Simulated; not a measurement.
# LaCrO3: exchange against the Hubbard U, a fit and a prediction

How does one exchange coupling of LaCrO3 follow the Hubbard U? One row of the series is withheld as a test of the fit.

Method: PBEsol with U = 3.5 eV on Cr d; plane-wave spin-polarised DFT, collinear, default PAW files, exchange couplings from one run's states.

In doubt: warnings of the run leave room for a lower electronic state (in some of the runs), so energies may not be the lowest and differences between runs may mislead.

**1. Set-up**

It takes space group Pnma (No. 62, orthorhombic). The conventional cell has a = 5.476 Å, b = 7.758 Å, c = 5.513 Å, α = 90.00°, β = 90.00°, γ = 90.00°. Nearest to La lie 12 O at 2.45 to 3.13 Å. Cr has 6 O at 1.95 to 2.00 Å nearest. Nearest to O lie 2 Cr at 1.97 Å and 4 La at 2.45 to 3.07 Å. Nearest to O lie 2 Cr at 1.95 to 2.00 Å and 4 La at 2.46 to 3.13 Å. Farther neighbours and most contacts between anions are not listed.

**2. The reference run**

input.yaml reads:

```yaml
crystal:
  lattice:
    - [5.4759, 0.0, 0.0]
    - [0.0, 7.7585, 0.0]
    - [0.0, 0.0, 5.5133]
  atoms:
    - { symbol: La, position: [0.982, 0.25, 0.5029] }
    - { symbol: La, position: [0.018, 0.75, 0.4971] }
    - { symbol: La, position: [0.518, 0.75, 0.0029] }
    - { symbol: La, position: [0.482, 0.25, 0.9971] }
    - { symbol: Cr, position: [0.0, 0.0, 0.0], spin: 2.3 }
    - { symbol: Cr, position: [0.0, 0.5, 0.0], spin: -2.3 }
    - { symbol: Cr, position: [0.5, 0.0, 0.5], spin: -2.3 }
    - { symbol: Cr, position: [0.5, 0.5, 0.5], spin: 2.3 }
    - { symbol: O, position: [0.5007, 0.25, 0.4406] }
    - { symbol: O, position: [0.4993, 0.75, 0.5594] }
    - { symbol: O, position: [0.9993, 0.75, 0.9406] }
    - { symbol: O, position: [0.0007, 0.25, 0.0594] }
    - { symbol: O, position: [0.7312, 0.0376, 0.7751] }
    - { symbol: O, position: [0.2688, 0.5376, 0.2249] }
    - { symbol: O, position: [0.7688, 0.9624, 0.2751] }
    - { symbol: O, position: [0.2312, 0.4624, 0.7249] }
    - { symbol: O, position: [0.2688, 0.9624, 0.2249] }
    - { symbol: O, position: [0.7312, 0.4624, 0.7751] }
    - { symbol: O, position: [0.2312, 0.0376, 0.7249] }
    - { symbol: O, position: [0.7688, 0.5376, 0.2751] }
magnetization:
  spin_polarized: true
kpoints:
  mp_grid: { grid: [4, 4, 4] }
  band_path:
    path:
      - [0.0, 0.0, 0.0]
      - [0.5, 0.0, 0.0]
      - [0.5, 0.5, 0.0]
      - [0.0, 0.0, 0.0]
      - [0.0, 0.0, 0.5]
      - [0.5, 0.5, 0.5]
      - [0.0, 0.5, 0.0]
    npoints: 11
hamiltonian:
  xc: pbesol
  hubbard:
    sites: [{ species: Cr, l: d, u_eff: 3.5, starting_ns: occupation_matrices }]
    projectors: ortho-atomic
scf:
  occupations: { method: fermi_dirac, width: 0.1 }
  lower_state_search: "off"
output:
  write_bands: true
  eigenstates:
    nscf_kmesh: { grid: [6, 4, 6] }
    top_band: c172
    exchange_couplings: { magnetic: [{ species: Cr }] }
checkpoint:
  read: ground.run
```

Launch:

```console
$ dft run input.yaml --threads 32 --pin off --max-ram 92160MiB --backend cuda --events-out ev --progress --plain --runs-dir out --max-vram 78GiB
```

Numbers of over 12 decimals in the logs are rounded to 6 here.

Output:

```text
Warning: checkpoint.read: this deck types DFT+U occupations (hamiltonian.hubbard.sites[].starting_ns) that are not shown to be those of the saved run. The run lays them and its moments on the saved charge alone, without the saved matrices and orbitals. Where it can, it adopts starting moments for atoms that the deck gives none. It can end on another state than the saved one. A deck that types no starting_ns takes the saved state as far as its other differences allow
[...]
k-point 29 ↓: bands = ["-59.4332", "-59.4332", "-56.5018", "-56.5018", "-30.9108", "-30.9108", "-30.8972", "-30.8972", "-30.8927", "-30.8927", "-28.0562", "-28.0562", "-28.0245", "-28.0245", "-28.0173", "-28.0173", "-18.1291", "-18.1291", "-18.1278", "-18.1278", "-5.7065", "-5.7065", "-5.6962", "-5.6962", "-4.7793", "-4.7793", "-4.7709", "-4.7709", "-4.2331", "-4.2331", "-4.2240", "-4.2240", "-1.6793", "-1.6793", " [...]
Occupation matrices written to <dir>
[key lines of the parts left out:]
SCF converged after 12 iterations
```

Elapsed: 39 s, on 1 × NVIDIA GB200 with 32 threads of Arm Neoverse V2, shared host; peak memory 5.4 GiB; 5.5 min of CPU time.

The state is antiferromagnetic, the couplings are taken by the formula for constrained moments, and E = −Σ J_ij e_i·e_j over ordered pairs of unit vectors. The series follows the Cr–Cr pairs at 3.88 Å that are the strongest in this run (other pairs at that distance have -6.12 to -6.12 meV and are not followed). The other runs read the same saved state with another U_eff and converge it again.

**3. The series**

| U (eV) | J (meV) | mean-field temperature (K) | largest moment (μB) | cheapest rotation on the mesh | gap |
| --- | --- | --- | --- | --- | --- |
| 0 | -12.19 | 497 | 2.16 | not negative | open |
| 2.1 | ? | ? | ? | ? | ? |
| 3.5 | -7.041 | 285 | 2.35 | not negative | open |
| 4.9 | -5.985 | 244 | 2.39 | not negative | open |

The cheapest rotation is the lowest energy of a small turn of the moments; a negative one marks a state that is not the lowest by its couplings. Wanted: J at U = 2.1 eV.

**4. The fit**

As a first guess: antiferromagnetic exchange by virtual hops, direct or through an anion, goes as t²/(U + Δ) in its simplest form, with a hopping t and an offset Δ that U does not change. Then 1/|J| is a straight line in U: 1/|J| = a + b U.

| x = U | y = 1/\|J\| | x − x̄ | y − ȳ | fit |
| --- | --- | --- | --- | --- |
| 0 | 0.08203 | -2.80 | -0.0483 | 0.08190 |
| 3.5 | 0.1420 | 0.700 | 0.0116 | 0.1425 |
| 4.9 | 0.1671 | 2.1 | 0.0367 | 0.1667 |

With x̄ = 2.800 and ȳ = 0.1304, least squares gives b = Σ(x − x̄)(y − ȳ)/Σ(x − x̄)² = 0.01732 and a = ȳ − b x̄ = 0.08190. At x = 2.1 the line gives y = 0.1183, so J = -8.46 meV.

**5. Summary of results**

```yaml
j_predicted_by_the_fit: -8.46 meV
j_of_the_withheld_run: -8.57 meV
mean_field_temperature_of_the_withheld_run: 347 K
largest_moment_of_the_withheld_run: 2.29 μB
its_cheapest_rotation_and_gap: not negative, open
```

The fit predicts -8.46 meV, and the withheld run gave -8.57 meV: a miss of 1.4 %. The line holds the rows used within 1 % of J. No offset Δ is read from this fit.

**Limits.** Temperatures are mean-field values for classical spins, which lie above the model's own transition. Against total energies, these couplings put the other orders at 26 meV («antiferro ++−−», self-consistent 24), 37 meV («antiferro q=(1/2,0,0) +−+−+−−+», self-consistent 35), 46 meV («antiferro +−+−», self-consistent 44) and 77 meV («ferro ++++», self-consistent 73) a magnetic atom above «antiferro +−−+» (free energies at a smearing of 0.1 eV; pairs out to 8.7 Å, the last 1 Å of which moves the sums by up to 0.48 meV; q in fractions of the reciprocal vectors of the smallest cell). The cell is a database entry; whether it is the phase that this substance takes at low temperature was not checked, so the results belong to this structure alone. The program's own search for lower states was off in the run that this rests on.

[Logs and program files are shortened in this print: banners, set-up blocks, solver, clock and traceback lines can be left out without a mark of their own.]

[Logs are printed without paths, hosts, clocks, repeated set-up lines and the standing remarks that a program may print on its own settings, such as how far it seeks lower states.]

[Hosts, paths, dates, database ids (printed as entryN), source tags and the programs' standing remarks are cut or masked in the printed files.]

[Where a cell is said to come from a database of computed structures, the database is the Materials Project.]
